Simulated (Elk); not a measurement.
**NaTiS2: cost and accuracy of the k mesh**

Wanted: the cheapest choice of the k mesh that holds the magnetic results of NaTiS2.

Calculated with Elk 11.2.3 (patched build); LDA (Perdew-Wang) with U = 2.40 eV on Ti d; all-electron APW+lo, Dirac cores, scalar-relativistic bands.

### Step 1. Starting point

It takes space group R-3m (No. 166, trigonal). Conventional cell: a = 3.469 Å, b = 3.469 Å, c = 20.580 Å, α = 90.00°, β = 90.00°, γ = 120.00°. Nearest to Na lie 6 S at 2.98 Å. Nearest to Ti lie 6 S at 2.35 Å. Nearest to S lie 3 Ti at 2.35 Å and 3 Na at 2.98 Å. Farther neighbours and most contacts between anions are not listed.

### Step 2. Rung 1 (mesh 2×2×2), start ferro +

The ladder starts at a coarse mesh; cost grows with the number of points.

Moments are seeded by fields in the spheres (the last three columns under atoms), set against the wanted direction and reduced each loop.

elk.in reads:

```
tasks
  0

xctype
  3

rgkmax
  7.0

nempty
  12

swidth
  0.0005

reducebf
  0.6

epsengy
  1e-05

maxscl
  100

lmaxi
  3

spincore
  .true.

nrmtscf
  0.5

spinpol
  .true.

sppath
  './'

avec
  3.27772996316 1.89239827655 12.96352121493
  -3.27772996316 1.89239827655 12.96352121493
  0.00000000000 -3.78479655309 12.96352121493

atoms
  3
  'Na.in'
  1
  0.5000000000 0.5000000000 0.5000000000   0.000000 0.000000 0.000000
  'Ti.in'
  1
  0.0000000000 0.0000000000 0.0000000000   0.000000 0.000000 -0.150000
  'S.in'
  2
  0.2740000000 0.2740000000 0.2740000000   0.000000 0.000000 0.000000
  0.7260000000 0.7260000000 0.7260000000   0.000000 0.000000 0.000000

ngridk
  2 2 2

dft+u
  1 1
  2 2 0.088198 0.000000
```

Command:

```sh
$ OMP_NUM_THREADS=2 elk
```

Numbers of over 12 decimals in the logs are rounded to 6 here.

What it wrote:

```text
Warning(gndstate): forces or DFT+U at lmaxo under 8 : 6
  [figures from our tests cut]: type lmaxo 8 and lmaxapw 10

--- INFO.OUT ---
┌─────────────────────────┐
│ Elk code version 11.2.3 │
└─────────────────────────┘

All units are atomic (Hartree, Bohr, etc.)

┌─────────────────────────────────────────────────┐
│ Ground-state run starting from atomic densities │
└─────────────────────────────────────────────────┘

Lattice vectors :
   3.277729963       1.892398277       12.96352121
  -3.277729963       1.892398277       12.96352121
   0.000000000      -3.784796553       12.96352121

Species : 1 (Na)
 parameters loaded from : Na.in
 name : sodium
 nuclear charge    :   -11.00000000
 electronic charge :    11.00000000
 atomic mass :    41907.78703
 muffin-tin radius :    2.200000000
 number of radial points in muffin-tin :    197
 inner part over the whole radius :   0.9716655643E-02
 number on inner part of muffin-tin    :    134
 approximate nuclear radius :   0.5574345702E-04
 number of mesh points to nuclear radius :     53
 atomic positions (lattice), magnetic fields (Cartesian) :
  1 :   0.00000000  0.00000000  0.00000000    0.00000000  0.00000000  0.00000000

Species : 2 (Ti)
 parameters loaded from : Ti.in
 name : titanium
 nuclear charge    :   -22.00000000
 electronic charge :    22.00000000
 atomic mass :    87256.20317
 muffin-tin radius :    2.286652169
 number of radial points in muffin-tin :    249
 inner part over the whole radius :   0.9509980912E-02
 number on inner part of muffin-tin    :    171
 approximate nuclear radius :   0.6805665174E-04
 number of mesh points to nuclear radius :     74
 atomic positions (lattice), magnetic fields (Cartesian) :
  1 :   0.50000000  0.50000000  0.50000000    0.00000000  0.00000000 -0.15000000

Species : 3 (S)
 parameters loaded from : S.in
 name : sulphur
 nuclear charge    :   -16.00000000
 electronic charge :    16.00000000
 atomic mass :    58450.91931
 muffin-tin radius :    2.096097821
 number of radial points in muffin-tin :    197
 inner part over the whole radius :   0.9292182208E-02
 number on inner part of muffin-tin    :    134
 approximate nuclear radius :   0.6195814986E-04
 number of mesh points to nuclear radius :     57
 atomic positions (lattice), magnetic fields (Cartesian) :
  1 :  -0.22600000 -0.22600000 -0.22600000    0.00000000  0.00000000  0.00000000
  2 :   0.22600000  0.22600000  0.22600000    0.00000000  0.00000000  0.00000000

Total number of atoms per unit cell :    4
Total muffin-tin volume :    171.8381520
 ratio of muffin-tin to unit cell volume :   0.3561718937

Spin treatment :
 spin-polarised
 spin-polarised core states
 global magnetic field (Cartesian) :    0.000000000       0.000000000       0.000000000
 collinear magnetisation in z-direction

Number of Bravais lattice symmetries :   12
Number of crystal symmetries         :   12
Crystal has inversion symmetry
Real symmetric eigensolver will be used

k-point grid :      2     2     2
k-point offset :    0.000000000       0.000000000       0.000000000
k-point set is reduced with full crystal symmetry group
Total number of k-points :        4

Muffin-tin radius times maximum |G+k| :    7.000000000
 using average radius
Maximum |G+k| for APW functions       :    3.226234704
Maximum (1/2)|G+k|²                   :    5.204295183
Maximum |G| for potential and density :    12.00000000
Constant for pseudocharge density :    7
 order of it for each species :   14  14  14
 order of it for pair densities of each species (exact exchange by exxq0 0: 14) :   10  11   9
Radial integration step length :    1

G-vector grid sizes :     54    54    54
Number of G-vectors :    14137

Maximum angular momentum used for
 APW functions            :    8
 outer part of muffin-tin :    6
 inner part of muffin-tin :    3

Number of empty states         :     48
Total number of valence states :    130
Total number of core states    :     32

Third-order local-orbitals added for an l without core states : T
Total number of local-orbitals :     39

Exchange-correlation functional :      3     0     0
 Perdew-Wang/Ceperley-Alder, Phys. Rev. B 45, 13244 (1992)
 gradient requirement :    0
 local density approximation (LDA)

DFT+U calculation
 fully localised limit (FLL)
 see Phys. Rev. B 52, R5467 (1995)
 species : 2 (Ti), l = 2, U =   0.08819800, J =   0.00000000

Smearing type :    3
 Fermi-Dirac
Smearing width :   0.5000000000E-03
Effective electronic temperature (K) :    157.8875124

Mixing type :    3
 Broyden mixing, J. Phys. A: Math. Gen. 17, L317 (1984)

Kohn-Sham potential initialised from atomic data

┌──────────────────────────────┐
│ Self-consistent loop started │
└──────────────────────────────┘

┌─────────────────┐
│ Loop number : 1 │
└─────────────────┘

Energies :
 Fermi                       :     0.95612885868382E-01
 sum of occupied eigenvalues :     -1031.8193680599
 electron kinetic            :      1820.2911171436
 core electron kinetic       :      1673.5629577077
 Coulomb                     :     -3527.8000075757
 Coulomb potential           :     -2707.0073891954
 nuclear-nuclear             :     -267.01906107366
 electron-nuclear            :     -3822.0751070111
 Hartree                     :      561.29416050905
 Madelung                    :     -2174.2963129780
 xc potential                :     -145.07157688147
 xc effective B-field        :    -0.13838814389243E-01
 external B-field            :      0.000000
 exchange                    :     -97.977894035356
 correlation                 :     -5.138603
 DFT+U                       :     0.19861063488853E-01
 electron entropic           :    -0.12284794022886E-03
 total energy                :     -1810.6056490162
 (external B-field energy excluded from total)

Density of states at Fermi energy :    168.9044330
 (states/Hartree/unit cell)

Estimated indirect band gap :   0.3502781572E-02
 from k-point 4 to k-point 2
Estimated direct band gap   :   0.3272403194E-01
 at k-point 3

Charges :
 core                        :    32.00000000
 valence                     :    33.00000000
 interstitial                :    5.567662275
 muffin-tins (core leakage)
  species : 1 (Na)
   atom 1                    :    9.986111099     ( -0.2150173641E-04)
  species : 2 (Ti)
   atom 1                    :    20.21483928     ( -0.4658071271E-04)
  species : 3 (S)
   atom 1                    :    14.61569367     (  0.3489745164E-04)
   atom 2                    :    14.61569367     (  0.3489745164E-04)
 total in muffin-tins        :    59.43233772
 total calculated charge     :    64.99830554
 total charge                :    65.00000000
 error                       :   0.1694455250E-02

Moments :
 interstitial                :   0.2012466192
 muffin-tins
  species : 1 (Na)
   atom 1                    :   0.1561800197E-02
  species : 2 (Ti)
   atom 1                    :   0.8146846987
  species : 3 (S)
   atom 1                    :  -0.8662886759E-02
   atom 2                    :  -0.8662886759E-02
 total in muffin-tins        :   0.7989207254
 total moment                :    1.000167345

[... earlier loops left out ...]

┌──────────────────┐
│ Loop number : 60 │
└──────────────────┘

Energies :
 Fermi                       :     0.211266
 sum of occupied eigenvalues :     -1025.4548881538
 electron kinetic            :      1820.7182167211
 core electron kinetic       :      1673.6126090304
 Coulomb                     :     -3527.5520215654
 Coulomb potential           :     -2709.9969856741
 nuclear-nuclear             :     -267.01906107366
 electron-nuclear            :     -3818.5655872115
 Hartree                     :      558.03262671979
 Madelung                    :     -2172.5535287283
 xc potential                :     -136.16483500532
 xc effective B-field        :    -0.11284201227156E-01
 external B-field            :      0.000000
 exchange                    :     -97.875325757387
 correlation                 :     -5.131855
 DFT+U                       :     0.20121579137598E-01
 electron entropic           :    -0.21594692894930E-03
 total energy                :     -1809.8210800477
 (external B-field energy excluded from total)

Density of states at Fermi energy :    291.0198665
 (states/Hartree/unit cell)

Estimated indirect band gap :   0.1509530138E-01
 from k-point 4 to k-point 1
Estimated direct band gap   :   0.1526227158E-01
 at k-point 1

Charges :
 core                        :    32.00000000
 valence                     :    33.00000000
 interstitial                :    5.919291195
 muffin-tins (core leakage)
  species : 1 (Na)
   atom 1                    :    10.03668687     ( -0.2150173889E-04)
  species : 2 (Ti)
   atom 1                    :    20.26088403     ( -0.4658096086E-04)
  species : 3 (S)
   atom 1                    :    14.39156895     (  0.3534274118E-04)
   atom 2                    :    14.39156895     (  0.3534274118E-04)
 total in muffin-tins        :    59.08070880
 total calculated charge     :    64.99845197
 total charge                :    65.00000000
 error                       :   0.1548027534E-02

Moments :
 interstitial                :   0.2758998952
 muffin-tins
  species : 1 (Na)
   atom 1                    :   0.5523822843E-02
  species : 2 (Ti)
   atom 1                    :   0.6817456899
  species : 3 (S)
   atom 1                    :   0.1851841984E-01
   atom 2                    :   0.1851841984E-01
 total in muffin-tins        :   0.7243063524
 total moment                :    1.000206248

┌──────────────────────────────┐
│ Self-consistent loop stopped │
└──────────────────────────────┘

Warning : forces or DFT+U at lmaxo under 8 : 6

Wrote STATE.OUT
```

The job ended after 46 s (2 threads of AMD EPYC 9R14 (Zen 4), shared host; peak memory 0.12 GiB; 70 s of CPU time).

Spin moment in the muffin-tin sphere by atom:

| atom | spin moment in the muffin-tin sphere (μB) |
| --- | --- |
| Na1 | 0.006 |
| Ti2 | 0.682 |
| S3 | 0.019 |
| S4 | 0.019 |

This step gave:

| Property | Result |
| --- | --- |
| magnetization | 1.000 μB |
| final state | ferromagnetic |

After 60 cycles the largest moment stands at 0.682 μB.

### Step 3. Rung 2 (mesh 4×4×4), start ferro +

Changes to elk.in since step 2:

```diff
@@ -58,3 +58,3 @@
 ngridk
-  2 2 2
+  4 4 4
```

Command:

```sh
$ OMP_NUM_THREADS=2 elk
```

What it wrote:

```text
Warning(gndstate): forces or DFT+U at lmaxo under 8 : 6
  [figures from our tests cut]: type lmaxo 8 and lmaxapw 10

--- INFO.OUT ---
┌─────────────────────────┐
│ Elk code version 11.2.3 │
└─────────────────────────┘

All units are atomic (Hartree, Bohr, etc.)

┌─────────────────────────────────────────────────┐
│ Ground-state run starting from atomic densities │
└─────────────────────────────────────────────────┘

Lattice vectors :
   3.277729963       1.892398277       12.96352121
  -3.277729963       1.892398277       12.96352121
   0.000000000      -3.784796553       12.96352121

Species : 1 (Na)
 muffin-tin radius :    2.200000000
 atomic positions (lattice), magnetic fields (Cartesian) :
  1 :   0.00000000  0.00000000  0.00000000    0.00000000  0.00000000  0.00000000

Species : 2 (Ti)
 muffin-tin radius :    2.286652169
 atomic positions (lattice), magnetic fields (Cartesian) :
  1 :   0.50000000  0.50000000  0.50000000    0.00000000  0.00000000 -0.15000000

Species : 3 (S)
 muffin-tin radius :    2.096097821
 atomic positions (lattice), magnetic fields (Cartesian) :
  1 :  -0.22600000 -0.22600000 -0.22600000    0.00000000  0.00000000  0.00000000
  2 :   0.22600000  0.22600000  0.22600000    0.00000000  0.00000000  0.00000000

Total number of atoms per unit cell :    4
Total muffin-tin volume :    171.8381520
 ratio of muffin-tin to unit cell volume :   0.3561718937

Spin treatment :
 spin-polarised
 spin-polarised core states
 global magnetic field (Cartesian) :    0.000000000       0.000000000       0.000000000
 collinear magnetisation in z-direction

Number of Bravais lattice symmetries :   12
Number of crystal symmetries         :   12
Crystal has inversion symmetry
Real symmetric eigensolver will be used

[...]
electron-nuclear            :     -3818.1123024699
 Hartree                     :      557.65737652698
 Madelung                    :     -2172.3207375360
 xc potential                :     -136.13062716533
 xc effective B-field        :    -0.21051211732421E-02
 external B-field            :      0.000000
 exchange                    :     -97.842858321103
 correlation                 :     -5.131716
 DFT+U                       :     0.17034184240815E-01
 electron entropic           :    -0.46072026122278E-04
 total energy                :     -1809.8437984659
 (external B-field energy excluded from total)

Density of states at Fermi energy :    63.44100251
 (states/Hartree/unit cell)

Estimated indirect band gap :   0.7305644784E-03
 from k-point 3 to k-point 11
Estimated direct band gap   :   0.1273875337E-01
 at k-point 2

Charges :
 core                        :    32.00000000
 valence                     :    33.00000000
 interstitial                :    5.980175646
 muffin-tins (core leakage)
  species : 1 (Na)
   atom 1                    :    10.03640116     ( -0.2150173765E-04)
  species : 2 (Ti)
   atom 1                    :    20.27048880     ( -0.4658096375E-04)
  species : 3 (S)
   atom 1                    :    14.35646720     (  0.3443087020E-04)
   atom 2                    :    14.35646720     (  0.3443087020E-04)
 total in muffin-tins        :    59.01982435
 total calculated charge     :    64.99867366
 total charge                :    65.00000000
 error                       :   0.1326344272E-02

Moments :
 interstitial                :   0.8527599678E-01
 muffin-tins
  species : 1 (Na)
   atom 1                    :   0.1943675164E-03
  species : 2 (Ti)
   atom 1                    :   0.2941879469
  species : 3 (S)
   atom 1                    :  -0.2277433927E-02
   atom 2                    :  -0.2277433927E-02
 total in muffin-tins        :   0.2898274466
 total moment                :   0.3751034433

┌──────────────────────────────┐
│ Self-consistent loop stopped │
└──────────────────────────────┘

Warning : forces or DFT+U at lmaxo under 8 : 6

Wrote STATE.OUT
```

The job ended after 45 s (2 threads; peak memory 0.12 GiB; 77 s of CPU time).

Spin moment in the muffin-tin sphere by atom:

| atom | spin moment in the muffin-tin sphere (μB) |
| --- | --- |
| Na1 | 0.000 |
| Ti2 | 0.294 |
| S3 | -0.002 |
| S4 | -0.002 |

Numbers from this step:

- magnetization: 0.3751 μB
- final state: ferromagnetic

The largest moment moves by -0.39 μB from rung 1, at 1.1 times its CPU time.

(Continued in part 2 of 2.)

[Logs and program files are shortened in this print: banners, set-up blocks, solver, clock and traceback lines can be left out without a mark of their own.]

[Logs are printed without paths, hosts, clocks, repeated set-up lines and the standing remarks that a program may print on its own settings, such as how far it seeks lower states.]

[Hosts, paths, dates, database ids (printed as entryN), source tags and the programs' standing remarks are cut or masked in the printed files.]

[Where a cell is said to come from a database of computed structures, the database is the Materials Project.]
